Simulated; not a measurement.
# Grüneisen parameters and expansion of EuS (Fm-3m), part 2 of 5

Wanted: mode Grüneisen parameters of EuS and a free-energy fit over volumes.

DFT PBEsol, scalar-relativistic, plane waves, PAW.

So far. Step 2 (A first coarse run): The start is under -5.5 GPa at this level and looks like a metal on this mesh.

The database entry behind the starting cell differs from later determinations by our own check (0.1 to 0.3 % short, probably kX units), so it need not match the best structure at ambient conditions.

### 4. A second relaxation

The relaxation is run once more from where the first one ended, as the script does after a large change of volume or of the gap, with mesh and occupations reviewed.

File input.yaml:

```yaml
crystal:
  lattice:
    - [0.0, 2.8623869504, 2.8623869504]
    - [2.8623869504, 0.0, 2.8623869504]
    - [2.8623869504, 2.8623869504, 0.0]
  atoms:
    - { symbol: Eu, position: [0.0, 0.0, 0.0], spin: 7.32 }
    - { symbol: S, position: [0.5, 0.5, 0.5] }
kpoints:
  mp_grid: { grid: [12, 12, 12] }
hamiltonian:
  xc: pbesol
scf:
  occupations: { method: gaussian, width: 0.1 }
  lower_state_search: "off"
output:
  forces: true
  stress: true
  eigenvalues: true
  populations: true
  write_density: true
  write_potential: true
  elf: true
  volumetric_format: npy
magnetization:
  spin_polarized: true
relax:
  adjacent_minimum: "off"
  f_tol: 0.005
  max_steps: 80
  cell: { stress_tol: 0.05 }
```

Launch:

```bash
$ dft run input.yaml --threads 8 --pin off --max-ram 16384MiB --backend cpu --events-out ev --progress --plain --runs-dir out
```

Numbers of over 12 decimals in the logs are rounded to 6 here.

The program printed:

```text
[...]
Crystal: 2 atoms, lattice volume = 46.905 Å³
Basis set: ecut = 420 eV, 941 PW (Γ), exchange–correlation on 60×60×60 points (8 copies of the dense FFT grid, shifted against one another)
Bands: 20, of which v1, the nominal top of the filled ones, is band 12 counted from 1 (11 counted from 0)
Symmetry: 48 space group operations
[...]
k-points: 72 of 1728
[...]
Starting moments: Σ|m| = 7.32 μB on 1 of 2 sites
[...]
SCF iter   1: F=—  HF=-9551.728628 eV  |F-HF|=—  |Δ(HF+E_count)|=         —  Δρ=2.77e-1 (↑2.77e-1 ↓2.17e-1)  dr2=2.02e0  dr2_m=2.62e1  M=7.000 μB ∫|m|=7.253 μB  β_m=1.00  ethr=3.10e-3  ⟨swp⟩=5.4  Hψ=14288  notcnv=0
[...]
SCF iter  17: F=-9553.842677 eV  HF=-9553.842677 eV  |F-HF|=2.44e-10  |Δ(HF+E_count)|=  6.18e-10  Δρ=8.89e-7 (↑8.89e-7 ↓1.53e-7)  dr2=3.70e-10  dr2_m=8.17e-11  M=6.912 μB ∫|m|=7.044 μB  ethr=4.54e-12  ⟨swp⟩=5.2  Hψ=12796  notcnv=0
SCF 1 converged in 17 iterations: F = -9553.842677 eV  dr2 = 3.70e-10
[...]
relax step   1: F+E_penalty+E_count = -9553.84267702 eV  Δ(F+E_penalty+E_count) = +0.000e0 eV  max|allowed force component| = 2.800e-29 eV/Å  Δτ_max = 0.0000 Å  P = -0.002 GPa  Ω = 46.905 Å³  (17 SCF iters, dr2 threshold 1.00e-7 eV, accepted)
[...]
SCF iter   5: F=-9553.842677 eV  HF=-9553.842677 eV  |F-HF|=0.00e0  |Δ(HF+E_count)|=  1.82e-12  Δρ=4.21e-8 (↑4.21e-8 ↓3.37e-8)  dr2=3.80e-12  dr2_m=5.03e-14  M=6.912 μB ∫|m|=7.044 μB  ethr=1.00e-12  ⟨swp⟩=4.0  Hψ=10488  notcnv=0
SCF 2 converged in 5 iterations: F = -9553.842677 eV  dr2 = 3.80e-12
relax step   2: F+E_penalty+E_count = -9553.84267702 eV  Δ(F+E_penalty+E_count) = -2.256e-10 eV  max|allowed force component| = 2.261e-29 eV/Å  Δτ_max = 0.0000 Å  P = -0.002 GPa  Ω = 46.905 Å³  stress off target by 2.31e-3 GPa  SCF on the basis re-selected at this cell (its energy is not comparable with the rows above)  (5 SCF iters)
basis re-selected at this cell: Δ(F+E_penalty+E_count) = -2.256e-10 eV, ΔP = -0.000 GPa vs the last step (what re-selecting the basis moved, of the pressure what is left beyond the Pulay correction that the steps carried, after the strain that the cell walked since its last selection, with what the two solves' SCF thresholds leave and, on support functions, any second-order correction that the steps lacked; it is no  [...]
SCF converged after 5 iterations
Magnetization: 6.9120 μB (14.9560 up, 8.0440 down)
Absolute magnetization: 7.0441 μB (∫|ρ↑−ρ↓|, with the PAW one-centre terms)
[...]
Per-site moments (μB) at R_I (Å): [(6.653317, 1.18073461704), (-0.058373, 1.18073461704)]
Free energy (F): -9553.842677 eV
[...]
Internal energy: -9553.836257 eV  (E = F + TS)
E sigma→0 (E₀):  -9553.839467 eV
Entropy (-TS):   -0.006420 eV (-3.210 meV/atom)
Fermi energy:    11.619831 eV
[...]
--- Stress (GPa, compression-positive) ---
       -0.002312       0.000000       0.000000
        0.000000      -0.002312      -0.000000
        0.000000      -0.000000      -0.002312
  P = ⅓ Tr σ = -0.0023 GPa (-0.023 kbar)
--- Band table (eV; the first three rows and the last of 144) ---
  k-point 0 ↑: bands = [... 8 lower, 11.1597, 11.3622, 11.3622, 11.3622, 11.8070, 11.8070, 11.8070, 12.6213, ... 4 higher]
  k-point 1 ↑: bands = [... 8 lower, 11.1517, 11.3413, 11.3413, 11.3626, 11.6407, 11.6848, 11.6848, 12.7526, ... 4 higher]
  k-point 2 ↑: bands = [... 8 lower, 11.1320, 11.2964, 11.2964, 11.3636, 11.4686, 11.5109, 11.5109, 12.9467, ... 4 higher]
  k-point 71 ↓: bands = [... 8 lower, 13.8287, 13.8287, 15.7886, 15.7934, 15.7934, 15.8313, 15.9828, 16.3167, ... 4 higher]
--- Relaxed structure (1 steps of the walk, 1 accepted, 1 SCFs on fresh bases) ---
[...]
cell:  # Å, volume = 46.9046 Å³
    - [0.0, 2.8623869504, 2.8623869504]
    - [2.8623869504, 0.0, 2.8623869504]
    - [2.8623869504, 2.8623869504, 0.0]
  atoms:
    - { symbol: Eu, position: [0.0, 0.0, 0.0] }
    - { symbol: S, position: [0.500000, 0.500000, 0.500000] }
--- Löwdin populations: 2 sites ---
  site symbol       q [e]    m [muB]
     0     Eu     16.8901     6.9998
     1      S      6.0740    -0.1033
  spilling = 0.001560 (of n_electrons = 23.000000)
```

Wall time 4.1 s (8 threads of Arm Neoverse V1, shared host); peak memory 0.47 GiB; 27 s of CPU time.

Little changed from the start: no atom moved by 0.005 Å and no cell edge by 0.1 %.

This step gave:

```yaml
pressure: -0.002312 GPa
```

Spin density in the ac plane of the conventional cell at fractional y = 0.000, with atoms of Eu and S within 0.2 Å of it.

Ten even steps from '0' (0 e/Å³) to '9' (14 e/Å³), each cell a mean:
```
7200000000000005
1000000000000000
0000000000000000
0000000000000000
0000000000000000
0000000000000000
0000000231000000
0000001793000000
0000000572000000
0000000010000000
0000000000000000
0000000000000000
0000000000000000
0000000000000000
3100000000000002
9300000000000017
```
Columns run along a (5.7 Å), rows up along c (5.7 Å), edges of the conventional cell, whose origin can differ from the input's. Atoms in or near the plane, at fractional coordinates: Eu at (0.00, 0.00), Eu at (0.50, 0.50), S at (0.50, 0.00), S at (0.00, 0.50).

ELF in the ac plane of the conventional cell at fractional y = 0.000, with atoms of Eu and S within 0.2 Å of it. It is the smooth field of the valence electrons, not physical close to the nuclei.

Ten even steps from '_' (0.07) to '@' (0.83), each cell a mean:
```
--%%##::--@@@@==::##@@**..++%%++
%%%%++..::%%@@@@@@@@@@++..--##%%
++==..__..**%%@@@@%%##--____--++
....______..::------::..____....
****==::____..::::..____..--++**
@@@@%%==__..++##%%**--__::##@@@@
**@@@@**..==%%%%##%%**..--%%@@##
__**@@**..++%%--..##%%::--@@@@::
::##@@**..++%%++--%%##::--@@@@==
@@@@@@++..--##%%%%%%++..::%%@@@@
@@%%##--____--++++==..__..**%%@@
----::..____........______..::--
::..____..--++******==::____..::
%%**--__::##@@@@@@@@%%==__..++##
##%%**..--%%@@##**@@@@**..==%%%%
..##%%::--@@@@::__**@@**..++%%--
```
Columns run along a (5.7 Å), rows up along c (5.7 Å), edges of the conventional cell, whose origin can differ from the input's. Atoms in or near the plane, at fractional coordinates: Eu at (0.00, 0.00), Eu at (0.50, 0.50), S at (0.50, 0.00), S at (0.00, 0.50).

Valence density in the ac plane of the conventional cell at fractional y = 0.000, with atoms of Eu and S within 0.2 Å of it. It is the smooth field of the valence electrons, not physical close to the nuclei.

Ten steps, logarithmic in the rise over the least value, from '0' (0 e/Å³) to '9' (13 e/Å³), each cell a mean:
```
9852134434421479
7631123444311257
4310012332100124
2100001121000011
2210001222100012
4321013554210134
4432136887421244
2442247998522343
3442147998521344
4431125776311234
3210012443100123
2100001121000011
2210001222100012
5421013443210135
8742124444321368
9852234324422479
```
Columns run along a (5.7 Å), rows up along c (5.7 Å), edges of the conventional cell, whose origin can differ from the input's. Atoms in or near the plane, at fractional coordinates: Eu at (0.00, 0.00), Eu at (0.50, 0.50), S at (0.50, 0.00), S at (0.00, 0.50).

### 5. Tight relaxation

The thresholds are tightened for a last relaxation ahead of the phonons, and where mesh or smearing change with them the cell follows.

Changes to input.yaml since step 4:

```diff
@@ -13,3 +13,3 @@
 scf:
-  occupations: { method: gaussian, width: 0.1 }
+  occupations: { method: gaussian, width: 0.15 }
   lower_state_search: "off"
@@ -28,4 +28,4 @@
   adjacent_minimum: "off"
-  f_tol: 0.005
-  max_steps: 80
-  cell: { stress_tol: 0.05 }
+  f_tol: 0.001
+  max_steps: 60
+  cell: { stress_tol: 0.01 }
```

The program printed:

```text
[...]
Crystal: 2 atoms, lattice volume = 46.905 Å³
Basis set: ecut = 420 eV, 941 PW (Γ), exchange–correlation on 60×60×60 points (8 copies of the dense FFT grid, shifted against one another)
Bands: 20, of which v1, the nominal top of the filled ones, is band 12 counted from 1 (11 counted from 0)
Symmetry: 48 space group operations
[...]
k-points: 72 of 1728
[...]
Starting moments: Σ|m| = 7.32 μB on 1 of 2 sites
[...]
SCF iter   1: F=—  HF=-9551.729305 eV  |F-HF|=—  |Δ(HF+E_count)|=         —  Δρ=2.77e-1 (↑2.77e-1 ↓2.17e-1)  dr2=2.01e0  dr2_m=2.61e1  M=7.000 μB ∫|m|=7.253 μB  β_m=1.00  ethr=3.10e-3  ⟨swp⟩=5.1  Hψ=14055  notcnv=0
[...]
SCF iter  16: F=-9553.846778 eV  HF=-9553.846778 eV  |F-HF|=1.96e-10  |Δ(HF+E_count)|=   3.16e-9  Δρ=8.32e-7 (↑8.32e-7 ↓1.87e-7)  dr2=3.65e-10  dr2_m=7.19e-11  M=6.909 μB ∫|m|=7.040 μB  ethr=1.42e-11  ⟨swp⟩=5.4  Hψ=13764  notcnv=0
SCF 1 converged in 16 iterations: F = -9553.846778 eV  dr2 = 3.65e-10
[...]
relax step   1: F+E_penalty+E_count = -9553.84677793 eV  Δ(F+E_penalty+E_count) = +0.000e0 eV  max|allowed force component| = 1.459e-29 eV/Å  Δτ_max = 0.0000 Å  P = +0.003 GPa  Ω = 46.905 Å³  (16 SCF iters, dr2 threshold 1.00e-7 eV, accepted)
[...]
SCF iter   7: F=-9553.846778 eV  HF=-9553.846778 eV  |F-HF|=0.00e0  |Δ(HF+E_count)|=  3.64e-12  Δρ=1.53e-8 (↑1.53e-8 ↓3.99e-9)  dr2=2.03e-13  dr2_m=2.17e-14  M=6.909 μB ∫|m|=7.040 μB  ethr=1.00e-12  ⟨swp⟩=4.2  Hψ=7577  notcnv=0
SCF 2 converged in 7 iterations: F = -9553.846778 eV  dr2 = 2.03e-13
relax step   2: F+E_penalty+E_count = -9553.84677793 eV  Δ(F+E_penalty+E_count) = -2.110e-10 eV  max|allowed force component| = 1.604e-29 eV/Å  Δτ_max = 0.0000 Å  P = +0.003 GPa  Ω = 46.905 Å³  stress off target by 3.08e-3 GPa  SCF on the basis re-selected at this cell (its energy is not comparable with the rows above)  (7 SCF iters)
[...]
SCF converged after 7 iterations
Magnetization: 6.9089 μB (14.9544 up, 8.0456 down)
Absolute magnetization: 7.0397 μB (∫|ρ↑−ρ↓|, with the PAW one-centre terms)
[...]
Per-site moments (μB) at R_I (Å): [(6.651221, 1.18073461704), (-0.057713, 1.18073461704)]
Free energy (F): -9553.846778 eV
[...]
Internal energy: -9553.831560 eV  (E = F + TS)
E sigma→0 (E₀):  -9553.839169 eV
Entropy (-TS):   -0.015218 eV (-7.609 meV/atom)
Fermi energy:    11.641758 eV
[...]
--- Stress (GPa, compression-positive) ---
        0.003076       0.000000      -0.000000
        0.000000       0.003076      -0.000000
        0.000000      -0.000000       0.003076
  P = ⅓ Tr σ = 0.0031 GPa (0.031 kbar)
--- Band table (eV; the first three rows and the last of 144) ---
  k-point 0 ↑: bands = [... 8 lower, 11.1503, 11.3527, 11.3527, 11.3527, 11.7988, 11.7988, 11.7988, 12.6208, ... 4 higher]
  k-point 1 ↑: bands = [... 8 lower, 11.1425, 11.3319, 11.3319, 11.3531, 11.6326, 11.6765, 11.6765, 12.7517, ... 4 higher]
  k-point 2 ↑: bands = [... 8 lower, 11.1232, 11.2873, 11.2873, 11.3541, 11.4600, 11.5023, 11.5023, 12.9455, ... 4 higher]
  k-point 71 ↓: bands = [... 8 lower, 13.8261, 13.8261, 15.7803, 15.7838, 15.7838, 15.8231, 15.9712, 16.3078, ... 4 higher]
--- Relaxed structure (1 steps of the walk, 1 accepted, 1 SCFs on fresh bases) ---
[...]
cell:  # Å, volume = 46.9046 Å³
    - [0.0, 2.8623869504, 2.8623869504]
    - [2.8623869504, 0.0, 2.8623869504]
    - [2.8623869504, 2.8623869504, 0.0]
  atoms:
    - { symbol: Eu, position: [0.0, 0.0, 0.0] }
    - { symbol: S, position: [0.500000, 0.500000, 0.500000] }
--- Löwdin populations: 2 sites ---
  site symbol       q [e]    m [muB]
     0     Eu     16.8894     6.9954
     1      S      6.0746    -0.1019
  spilling = 0.001563 (of n_electrons = 23.000000)
```

It took 4 s on 8 threads; peak memory 0.48 GiB; 26 s of CPU time.

Little changed from the start: no atom moved by 0.005 Å and no cell edge by 0.1 %.

Numbers from this step:

- magnetization: 6.909 μB
- absolute magnetization: 7.040 μB
- site moments: 6.651, -0.05771 μB
- pressure: 0.003076 GPa

Spin density in the ac plane of the conventional cell at fractional y = 0.000, with atoms of Eu and S within 0.2 Å of it.

Ten even steps from '_' (0 e/Å³) to '@' (14 e/Å³), each cell a mean:
```
##::__________________________++
..______________________________
________________________________
________________________________
________________________________
________________________________
______________::--..____________
____________..##@@--____________
______________++##::____________
________________..______________
________________________________
________________________________
________________________________
________________________________
--..__________________________::
@@--________________________..##
```
Columns run along a (5.7 Å), rows up along c (5.7 Å), edges of the conventional cell, whose origin can differ from the input's. Atoms in or near the plane, at fractional coordinates: Eu at (0.00, 0.00), Eu at (0.50, 0.50), S at (0.50, 0.00), S at (0.00, 0.50).

Electrostatic potential energy in the ac plane of the conventional cell at fractional y = 0.000, with atoms of Eu and S within 0.2 Å of it. With pseudopotentials it is smooth inside the atoms' cores, unlike the true potential.

Ten even steps from '0' (-49 eV) to '9' (13 eV), each cell a mean:
```
0158985343799730
2479997546899853
6789999889999987
9999999999999999
9999999888999999
6899987556899987
3489974112689963
5369962001589844
4379973001589853
4689985324799975
8999998767899998
9999999999999999
8899999999999998
5689998768999875
1268996334899741
0158984453699620
```
Columns run along a (5.7 Å; values clipped at the 3rd and 97th percentile), rows up along c (5.7 Å), edges of the conventional cell, whose origin can differ from the input's. Atoms in or near the plane, at fractional coordinates: Eu at (0.00, 0.00), Eu at (0.50, 0.50), S at (0.50, 0.00), S at (0.00, 0.50).

ELF in the ac plane of the conventional cell at fractional y = 0.000, with atoms of Eu and S within 0.2 Å of it. It is the smooth field of the valence electrons, not physical close to the nuclei.

Ten even steps from '0' (0.07) to '9' (0.83), each cell a mean:
```
3872399427961585
8851289999951378
5410168998730035
1100012333210011
6642001221001356
9984015786302799
6996148878613897
0696158317823992
2796158538723994
9995137888512899
9873003554101689
3321001111000123
2100135666420012
8630279999840157
7861389769961488
1782399206961583
```
Columns run along a (5.7 Å), rows up along c (5.7 Å), edges of the conventional cell, whose origin can differ from the input's. Atoms in or near the plane, at fractional coordinates: Eu at (0.00, 0.00), Eu at (0.50, 0.50), S at (0.50, 0.00), S at (0.00, 0.50).

The residual pressure is 0.0031 GPa, small enough for phonons.

(Continued in part 3 of 5.)

[Logs are printed without paths, hosts, clocks, repeated set-up lines and the standing remarks that a program may print on its own settings, such as how far it seeks lower states.]

[Hosts, paths, dates, database ids (printed as entryN), source tags and the programs' standing remarks are cut or masked in the printed files.]

[A step with changed settings may run another functional than the one named; its input shows which.]

[Of the runs on displaced cells, only some may be shown.]
